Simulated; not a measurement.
# Polarisability and absorbance of two-dimensional ZnBr2 (model structure), part 2 of 2

A sheet has no bulk dielectric constant, so the results for ZnBr2 (model structure) are given per area. The structure is a model built here, which may or may not match a known phase.

DFT, PBE, plane-wave PAW, default files, scalar-relativistic, independent-particle optical response without local fields.

So far: The starting structure; Relaxation.

### 3. Ground state and bands

The self-consistent density comes first; it also tells whether there is a gap, which decides the occupations and the need for a Drude term.

This step: DFT, PBE, plane-wave PAW, default files, scalar-relativistic, ground state.

The cell differs from the one that the last finished run ended in (c 29.665 → 17.960 Å).

Input file input.yaml:

```yaml
crystal:
  lattice:
    - [3.9120663248, 0.0, 0.0]
    - [0.0, 3.9120663248, 0.0]
    - [0.0, 0.0, 17.96]
  atoms:
    - { symbol: Br, position: [0.5, 0.0, 0.5824850988] }
    - { symbol: Br, position: [0.0, 0.5, 0.4175149012] }
    - { symbol: Zn, position: [0.0, 0.0, 0.5] }
kpoints:
  mp_grid: { grid: [6, 6, 1] }
  band_path:
    path: [[0.5, 0.5, 0.0], [0.0, 0.0, 0.0], [0.0, 0.5, 0.0], [0.5, 0.5, 0.0]]
    npoints: 20
scf:
  occupations: { method: fermi_dirac, width: 0.05 }
  n_extra_bands: 7
hamiltonian:
  xc: pbe
  pseudopotentials: { kind: paw }
output:
  forces: true
  stress: true
  populations: true
  write_bands: true
  write_density: true
  write_potential: true
  elf: true
  volumetric_format: npy
```

Launch:

```console
> dft run input.yaml --threads 4 --pin off --max-ram 8192MiB --backend cpu --events-out ev --progress --plain --runs-dir out
```

Numbers of over 12 decimals in the logs are rounded to 6 here.

Log:

```text
[...]
Crystal: 3 atoms, lattice volume = 274.865 Å³
Basis set: ecut = 420 eV, 5437 PW (Γ), exchange–correlation on 54×54×250 points (8 copies of the dense FFT grid, shifted against one another)
Bands: 20, of which v1, the nominal top of the filled ones, is band 13 counted from 1 (12 counted from 0)
Symmetry: 8 space group operations
[...]
k-points: 10 of 36
[...]
SCF iter   1: F=—  HF=-8888.093172 eV  |F-HF|=—  |Δ(HF+E_count)|=         —  Δρ=4.27e-4  dr2=1.45e-3  ethr=1.77e-3  ⟨swp⟩=8.5  Hψ=1380  notcnv=0  defer=3
[...]
SCF iter   6: F=-8888.094215 eV  HF=-8888.094215 eV  |F-HF|=2.07e-8  |Δ(HF+E_count)|=   8.43e-8  Δρ=4.58e-6  dr2=8.22e-8  ethr=3.85e-10  ⟨swp⟩=17.2  Hψ=1935  notcnv=0
SCF 1 converged in 6 iterations: F = -8888.094215 eV  dr2 = 8.22e-8
[...]
NSCF: frozen V_eff on 61 k-points
WARN: The output density's exchange-correlation potential varies sharply where the density is thin. Do not read a vacuum level from v_tot or v_xc, or from such a field of the output density. On a cell that repeats whose density bears no net charge and no dipole along the vacuum's axis use v_es (v_loc + v_h of the components); under efield.dipole_correction with no amplitude use v_es + v_field, which holds any externa [...]
SCF converged after 6 iterations
Free energy (F): -8888.094215 eV
[...]
Internal energy: -8888.094215 eV  (E = F + TS)
E sigma→0 (E₀):  -8888.094215 eV
Fermi energy:    -2.336043 eV
[...]
--- Forces (eV/Å), atoms counted from 1 ---
  atom   1  Br    -0.00000000     0.00000000     0.00026384
  atom   2  Br     0.00000000     0.00000000    -0.00026384
  atom   3  Zn     0.00000000     0.00000000     0.00000000
  max |Σ_I F_I| component: 0.00e0 eV/Å
--- Stress (GPa, compression-positive) ---
       -0.000346       0.000000       0.000000
        0.000000      -0.000346       0.000000
        0.000000       0.000000       0.000409
  P = ⅓ Tr σ = -0.0001 GPa (-0.001 kbar)
--- Band table (eV; the first three rows and the last of 10) ---
  k-point 0: bands = [... 9 lower, -5.3021, -4.7964, -4.1317, -4.1317, -0.6959, 1.0437, 2.5387, 2.6208, ... 3 higher]
  k-point 1: bands = [... 9 lower, -5.2156, -4.8398, -4.4788, -4.1156, -0.2502, 1.7347, 2.6335, 2.8246, ... 3 higher]
  k-point 2: bands = [... 9 lower, -5.1940, -5.0303, -4.7609, -4.0894, 0.0765, 2.5625, 3.1706, 3.4857, ... 3 higher]
  k-point 9: bands = [... 9 lower, -5.5547, -5.5538, -5.5538, -5.1073, 0.9435, 1.9088, 1.9088, 4.5459, ... 3 higher]
--- Löwdin populations: 3 sites ---
  site symbol       q [e]
     0     Br      7.5218
     1     Br      7.5218
     2     Zn     10.7481
  spilling = 0.008014 (of n_electrons = 26.000000)
```

It took 1.5 s on 4 threads of AMD EPYC 9R45, shared host; peak memory 0.59 GiB.

In the SCF lines HF is the Harris–Foulkes energy and dr2 the Hartree energy of the density residual, in eV; the loop may stop once dr2 is under the threshold and the program's other checks hold. Hψ counts applications of the Hamiltonian.

This step gave:

```
free energy                  : -8888.0942 eV
Fermi energy                 : -2.336 eV
gap by band count            : 3.385 eV
electrons                    : 26
symmetry operations          : 8
gap on the k-mesh            : 3.385 eV
gap on the path              : 3.385 eV
least direct gap on the path : 3.436 eV
```

There is a gap, 3.39 eV on the path, so no carriers' term is needed.

The electronic bands at the labelled points (eV, zero at the Fermi level; v1 is the highest filled band, c1 the lowest empty one):

| point | v4 | v3 | v2 | v1 | c1 | c2 | c3 | c4 |
| --- | --- | --- | --- | --- | --- | --- | --- | --- |
| M | -3.22 | -3.22 | -3.22 | -2.77 | 3.28 | 4.25 | 4.25 | 6.88 |
| halfway | -3.49 | -2.82 | -2.52 | -2.21 | 3.27 | 4.97 | 5.21 | 5.84 |
| Γ | -2.97 | -2.46 | -1.80 | -1.80 | 1.64 | 3.38 | 4.88 | 4.96 |
| halfway | -2.79 | -2.69 | -2.31 | -1.76 | 2.31 | 4.64 | 5.06 | 5.46 |
| X | -2.88 | -2.62 | -2.59 | -1.75 | 2.42 | 5.28 | 5.83 | 6.58 |
| halfway | -3.71 | -2.96 | -2.74 | -2.37 | 3.28 | 4.85 | 5.02 | 6.51 |
| M | -3.22 | -3.22 | -3.22 | -2.77 | 3.28 | 4.25 | 4.25 | 6.88 |

Electrostatic potential energy in the ca plane at fractional y = 0.000, with atoms of Br and Zn within 0.2 Å of it. With pseudopotentials it is smooth inside the atoms' cores, unlike the true potential.

Ten even steps from '0' (-43 eV) to '9' (3 eV), each cell a mean:
```
99999999999999999998400268999999999999999999
99999999999999999999744688899999999999999999
99999999999999999999988853379999999999999999
99999999999999999999999700028999999999999999
99999999999999999999999600018999999999999999
99999999999999999999998720048999999999999999
99999999999999999999876776689999999999999999
99999999999999999998621478999999999999999999
99999999999999999998300168999999999999999999
```
Atoms in or near the plane, at fractional coordinates: Br at (0.58, 0.50), Zn at (0.50, 0.00).

Valence density in the ca plane at fractional y = 0.000, with atoms of Br and Zn within 0.2 Å of it. It is the smooth field of the valence electrons, not physical close to the nuclei.

Ten steps, logarithmic in the rise over the least value, from '0' (0 e/Å³) to '9' (29 e/Å³), each cell a mean:
```
00000000000000000001278410000000000000000000
00000000000000000000123211100000000000000000
00000000000000000000001223221000000000000000
00000000000000000000001232231000000000000000
00000000000000000000001231232000000000000000
00000000000000000000001233321000000000000000
00000000000000000000011122210000000000000000
00000000000000000000245311000000000000000000
00000000000000000001389510000000000000000000
```
Atoms in or near the plane, at fractional coordinates: Br at (0.58, 0.50), Zn at (0.50, 0.00).

### 4. Spectrum

With the density converged, the vertical transitions are summed over the zone.

This step: DFT, PBE, plane-wave PAW, default files, scalar-relativistic, independent-particle optical response without local fields.

input.yaml, the sections that differ from step 3:

```yaml
kpoints:
  mp_grid: { grid: [6, 6, 1] }
scf:
  occupations: { method: fixed }
output:
  optics:
    e_range: [0, 15]
    de: 0.05
    sigma: 0.15
    nscf_kmesh: { grid: [14, 14, 1] }
    bands: { spectra_wanted_up_to: 15 }
# crystal, hamiltonian: as in step 3
```

Log:

```text
[...]
Crystal: 3 atoms, lattice volume = 274.865 Å³
Basis set: ecut = 420 eV, 5437 PW (Γ)
Bands: 17, of which v1, the nominal top of the filled ones, is band 13 counted from 1 (12 counted from 0)
Symmetry: 8 space group operations
[...]
k-points: 10 of 36
[...]
SCF iter   1: F=—  HF=-8888.093774 eV  |F-HF|=—  |Δ(HF+E_count)|=         —  Δρ=4.23e-4  dr2=8.77e-4  ethr=1.77e-3  ⟨swp⟩=6.2  Hψ=963  notcnv=0  defer=18
[...]
SCF iter   9: F=-8888.094474 eV  HF=-8888.094474 eV  |F-HF|=3.64e-12  |Δ(HF+E_count)|=  3.09e-11  Δρ=1.81e-8  dr2=1.32e-12  ethr=1.00e-12  ⟨swp⟩=9.2  Hψ=946  notcnv=0
the search or the solves at the SCF's close seem to have found levels that the self-consistency loop had missed (the run counts 1). By its estimate they hold under 1e-12 electrons; where the run keeps them, the occupations were computed again with them
SCF 1 converged in 9 iterations: F = -8888.094474 eV  dr2 = 1.32e-12
[...]
output.optics: what the bands over the 61 summed would add to eps1, eps2 and the energy-loss function is held between a lower and an upper bound (8 Lanczos steps). eps1, eps2 and their loss function (loss_summed_bands) are given on every row as the summed bands alone make them. Along an axis, on a row where the two bounds hold the loss function to about 1 % of the greater of itself and 0.5 % of |1/eps|, its cell (loss_completed) is given, with the completed eps1 and eps2 that it is formed of (a cell that is left empty reads nan in the table and null in the record). The two bounds hold it so along every axis on all 301 rows up to 15.000 eV. [rest of the remark cut]
SCF converged after 9 iterations
Free energy (F): -8888.094474 eV
[...]
Internal energy: -8888.094474 eV  (E = F + TS)
E sigma→0 (E₀):  -8888.094474 eV
Fermi energy:    -4.081430 eV
[...]
--- Band table (eV; the first three rows and the last of 10) ---
  k-point 0: bands = [... 9 lower, -5.3023, -4.7966, -4.1320, -4.1320, -0.6961, 1.0436, 2.5295, 2.6201]
  k-point 1: bands = [... 9 lower, -5.2158, -4.8400, -4.4791, -4.1158, -0.2504, 1.7345, 2.6316, 2.8182]
  k-point 2: bands = [... 9 lower, -5.1943, -5.0306, -4.7611, -4.0896, 0.0763, 2.5623, 3.1705, 3.4805]
  k-point 9: bands = [... 9 lower, -5.5550, -5.5540, -5.5540, -5.1076, 0.9433, 1.9088, 1.9088, 4.5457]
```

Elapsed: 11 s, on 4 threads; peak memory 1.1 GiB.

Numbers from this step:

```
static polarisability along x                         : 1.404 Å
onset (0.5 % absorbance, or the direct gap if higher) : 3.436 eV
strongest absorbance peak                             : 9.581 eV
peak absorbance                                       : 17.27 %
least direct gap on the mesh                          : 3.436 eV
bands summed                                          : 61
spectra valid up to                                   : 20.65 eV
program's estimate of the k-sum error in Im epsilon   : 0.05 %
electrons in the f-sum                                : 15.68
```

The absorbance of the free sheet, E ∥ x or y has structure finer than the step of the table below, so its rows give means over 0.5 eV, whole bins alone (the curve runs from 0 to 15 eV). Peaks (eV: height): 5.15: 10.4, 7.45: 11.3, 8.50: 12.6, 9.60: 17.2, 12.25: 8.19.

Absorbance of the free sheet, E ∥ x or y against photon energy; means over each step:

| photon energy (eV) | absorbance of the free sheet, E ∥ x or y (%) |
| --- | --- |
| 2.5 | 0 |
| 3.0 | 0.00467 |
| 3.5 | 0.831 |
| 4.0 | 1.52 |
| 4.5 | 1.46 |
| 5.0 | 6.97 |
| 5.5 | 5.68 |
| 6.0 | 3.97 |
| 6.5 | 6.46 |
| 7.0 | 7.97 |
| 7.5 | 10.5 |
| 8.0 | 8.42 |
| 8.5 | 11.3 |
| 9.0 | 9.57 |
| 9.5 | 15.0 |
| 10.0 | 12.3 |
| 10.5 | 9.75 |
| 11.0 | 6.32 |
| 11.5 | 6.02 |
| 12.0 | 7.66 |
| 12.5 | 6.29 |
| 13.0 | 4.84 |
| 13.5 | 4.70 |
| 14.0 | 3.71 |
| 14.5 | 3.90 |

The Im polarisability per area, E ∥ x or y has structure finer than the step of the table below, so its rows give means over 0.5 eV, whole bins alone (the curve runs from 0 to 15 eV). Peaks (eV: height): 5.15: 3.55, 7.45: 2.71, 8.50: 2.68, 9.60: 3.44.

Im polarisability per area, E ∥ x or y against photon energy; means over each step:

photon energy (eV), Im polarisability per area, E ∥ x or y (Å) and a bar:
```
      2.5       0.00 
      3.0       0.00 
      3.5       0.37 ####
      4.0       0.60 ######
      4.5       0.51 #####
      5.0       2.37 ########################
      5.5       1.74 ##################
      6.0       1.08 ###########
      6.5       1.67 #################
      7.0       1.95 ####################
      7.5       2.46 #########################
      8.0       1.82 ##################
      8.5       2.36 ########################
      9.0       1.85 ###################
      9.5       2.96 ##############################
     10.0       2.22 #######################
     10.5       1.63 #################
     11.0       0.97 ##########
     11.5       0.88 #########
     12.0       1.09 ###########
     12.5       0.85 #########
     13.0       0.61 ######
     13.5       0.57 ######
     14.0       0.43 ####
     14.5       0.44 ####
```

Re polarisability per area, E ∥ x or y against photon energy:

photon energy (eV), Re polarisability per area, E ∥ x or y (Å) and a bar from the least value:
```
      0.0       1.40 #################
      0.5       1.41 #################
      1.0       1.44 #################
      1.5       1.48 #################
      2.0       1.55 ##################
      2.5       1.66 ##################
      3.0       1.86 ####################
      3.5       2.28 ######################
      4.0       2.06 #####################
      4.5       2.42 #######################
      5.0       3.52 ##############################
      5.5       0.68 ############
      6.0       1.31 ################
      6.5       1.50 #################
      7.0       1.56 ##################
      7.5       0.83 #############
      8.0       0.34 ##########
      8.5       0.61 ############
      9.0       0.61 ############
      9.5       0.45 ###########
     10.0      -1.01 ##
     10.5      -1.31 
     11.0      -1.03 ##
     11.5      -0.55 #####
     12.0      -0.66 ####
     12.5      -0.99 ##
     13.0      -0.70 ####
     13.5      -0.73 ####
     14.0      -0.63 ####
     14.5      -0.49 #####
     15.0      -0.54 #####
```

### 5. Static response with local fields

Perturbation theory gives the static response with local fields and the functional's kernel, and it needs no empty bands.

This step: DFT, PBE, plane-wave PAW, default files, scalar-relativistic, static field response by perturbation theory with local fields.

input.yaml, the sections that differ from step 4:

```yaml
crystal:
  lattice:
    - [3.9120663248, 0.0, 0.0]
    - [0.0, 3.9120663248, 0.0]
    - [0.0, 0.0, 17.96]
  atoms:
    - { symbol: Br, position: [0.5, 0.0, 0.5824850988] }
    - { symbol: Br, position: [0.0, 0.5, 0.4175149012] }
    - { symbol: Zn, position: [0.0, 0.0, 0.5] }
  periodic: [true, true, false]
dielectric: {}
# kpoints, scf, hamiltonian: as in step 4
# output: removed
```

Log:

```text
[...]
Warning: crystal.symmetry: narrowed to the stabiliser of the run's FFT grids — unitary ops 8 → 4. A dielectric: run reduces its k-points by its symmetry operations and, unless it solves one direction alone, fills in the field directions that it does not solve by them, which is exact only for operations that map its FFT grids onto themselves: under any other, a row that it fills in would bear another direction's share of the grids' error, or an atom's Born charges a like atom's. Excluded: 4 operations. The run can therefore solve more perturbations, solve them on more k-points, or both, and cost more. [rest of the remark cut]
[...]
Crystal: 3 atoms, lattice volume = 454.930 Å³
Basis set: ecut = 420 eV, 8987 PW (Γ), exchange–correlation on 54×54×400 points (8 copies of the dense FFT grid, shifted against one another)
Bands: 17, of which v1, the nominal top of the filled ones, is band 13 counted from 1 (12 counted from 0)
Symmetry: 8 space group operations
k-points: 20 of 36 (irreducible under 1 space group operation, time reversal used)
[...]
SCF iter   1: F=—  HF=-8888.092346 eV  |F-HF|=—  |Δ(HF+E_count)|=         —  Δρ=3.46e-4  dr2=9.55e-4  ethr=1.77e-3  ⟨swp⟩=6.4  Hψ=2206  notcnv=0  defer=39
[...]
SCF iter   8: F=-8888.094213 eV  HF=-8888.094213 eV  |F-HF|=4.91e-11  |Δ(HF+E_count)|=   5.17e-9  Δρ=1.07e-7  dr2=3.65e-11  ethr=1.00e-12  ⟨swp⟩=14.9  Hψ=2914  notcnv=0
[...]
SCF 1 converged in 8 iterations: F = -8888.094213 eV  dr2 = 3.65e-11
[...]
DFPT response loops at Γ: preconditioner auto → none (the input reference at scf.mixing.eps_inf says where Resta's filter doesn't serve); β = 0.50; Broyden in place of MSR1
── the response to a field inside a basis, on 8×8×1 k-points: an SCF that follows is theirs, and a resumed run solves both again ──
Bands: 14, of which v1, the nominal top of the filled ones, is band 13 counted from 1 (12 counted from 0)
k-points: 16 of 64 (irreducible under 4 space group operations)
[...]
Eigensolver: Dense (16 Hₖ)
SCF iter   1: F=—  HF=-8888.093122 eV  |F-HF|=—  |Δ(HF+E_count)|=         —  Δρ=5.20e-5  dr2=4.34e-6  ethr=1.00e-1
[...]
SCF iter   4: F=-8888.093125 eV  HF=-8888.093125 eV  |F-HF|=6.07e-9  |Δ(HF+E_count)|=   1.02e-6  Δρ=1.73e-6  dr2=8.45e-9  ethr=4.29e-9
SCF 1 converged in 4 iterations: F = -8888.093125 eV  dr2 = 8.45e-9
[...]
SCF converged after 8 iterations
Free energy (F): -8888.094213 eV
[...]
Internal energy: -8888.094213 eV  (E = F + TS)
E sigma→0 (E₀):  -8888.094213 eV
Fermi energy:    -6.981471 eV
[...]
--- Band table (eV; the first three rows and the last of 20) ---
  k-point 0: bands = [... 9 lower, -8.2023, -7.6966, -7.0320, -7.0320, -3.5961, -1.8566 (-1.8566°), -0.3453, -0.3107]
  k-point 1: bands = [... 9 lower, -8.1158, -7.7400, -7.3791, -7.0159, -3.1504, -1.1658 (-1.1658°), -0.2772, -0.0613]
  k-point 2: bands = [... 9 lower, -8.0943, -7.9306, -7.6611, -6.9897, -2.8237, -0.3385 (-0.3385°), 0.2705, 0.6035]
  k-point 19: bands = [... 9 lower, -8.4550, -8.4540, -8.4540, -8.0076, -1.9567, -0.9914, -0.9914, 1.6458]
  ° read free of the cell's end (the report's vacuum.weakly_bound_levels)
--- Dielectric response (ions clamped): 3 representative field directions + reference, inside a basis on a mesh of 64 k-points (Σ response iterations 15) ---
  ε∞ (high-frequency dielectric tensor):
        1.523740     0.000000     0.000000
        0.000000     1.523740     0.000000
        0.000000     0.000000     1.142798
  α∞ (the layer's polarisability for a field applied outside it; Å, Gaussian; ε∞ is over the cell's 29.726 Å):
        1.238906     0.000000     0.000000
        0.000000     1.238906     0.000000
        0.000000     0.000000     0.337789
  Born effective charges Z* (e; rows j = field, columns β = displacement):
    site 0:
        -1.77050    0.00000   -0.00000
         0.00000   -0.48658    0.00000
         0.00000    0.00000   -0.22148
    site 1:
        -0.48658    0.00000   -0.00000
         0.00000   -1.77050    0.00000
        -0.00000    0.00000   -0.22148
    site 2:
         2.25708    0.00000    0.00000
         0.00000    2.25708    0.00000
         0.00000    0.00000    0.44296
  Z* charge neutrality: 1.634e-3 e pre-enforcement
  solved inside a basis spanned on kpoints, on 8×8×1 k-points, its susceptibility summed on 10×10×1: ε∞ is read to err by 2.4e-3, Z* by 1.4e-2 e (field_mesh: kpoints solves on kpoints); Z* is corrected for what the basis lacks
```

Wall time 14 s (4 threads); peak memory 1.3 GiB; 50 s of CPU time.

Read-outs, printed or worked out from the files:

* static polarisability along x: 1.239 Å

Polarisability per area with local fields (Å):

```
1.24 0.00 0.00
0.00 1.24 0.00
0.00 0.00 0.34
```

Diagonal elements. Born, by row:

| atom | Z*xx (e) | Z*yy (e) | Z*zz (e) |
| --- | --- | --- | --- |
| Br1 | -1.77 | -0.487 | -0.221 |
| Br2 | -0.487 | -1.77 | -0.221 |
| Zn3 | 2.257 | 2.257 | 0.443 |

The principal values of the polarisability per area with local fields are 0.34, 1.24 and 1.24 Å.

### 6. Summary of results

```json
{
 "gap on the path": "3.39 eV",
 "least direct gap on the path": "3.44 eV",
 "static polarisability along x": "1.40 Å",
 "onset (0.5 % absorbance, or the direct gap if higher)": "3.44 eV",
 "strongest absorbance peak": "9.58 eV",
 "peak absorbance": "17.3 %",
 "static polarisability along x (static response with local fields)": "1.24 Å"
}
```

At this level (PBE, independent particles) the ZnBr2 sheet has a static in-plane polarisability of 1.40 Å (1.24 Å with local fields) and absorbs 0.0 % of green light at normal incidence. The gap is indirect (3.39 eV), so absorption without phonons can begin only at the direct gap of 3.44 eV. In the base run the highest peak of the absorbance is 17.3 % of normally incident light, at 9.58 eV (E ∥ x, up to 15 eV). With local fields and the functional's kernel the static response is 1.24 against 1.40 for independent particles (-12 %). In the base spectrum excitons and phonon-assisted transitions are missing, and so are local fields; PBE gaps are as a rule too small, which pulls the onset down and the polarisability up. In the base run ε includes the program's bounded estimate of what the bands above those summed add. In the base run the cell is 18.0 Å high, and the in-plane polarisability is (ε − 1) times that height over 4π; a run in another cell uses its own height.

[Logs are printed without paths, hosts, clocks, repeated set-up lines and the standing remarks that a program may print on its own settings, such as how far it seeks lower states.]

[Hosts, paths, dates, database ids (printed as entryN), source tags and the programs' standing remarks are cut or masked in the printed files.]
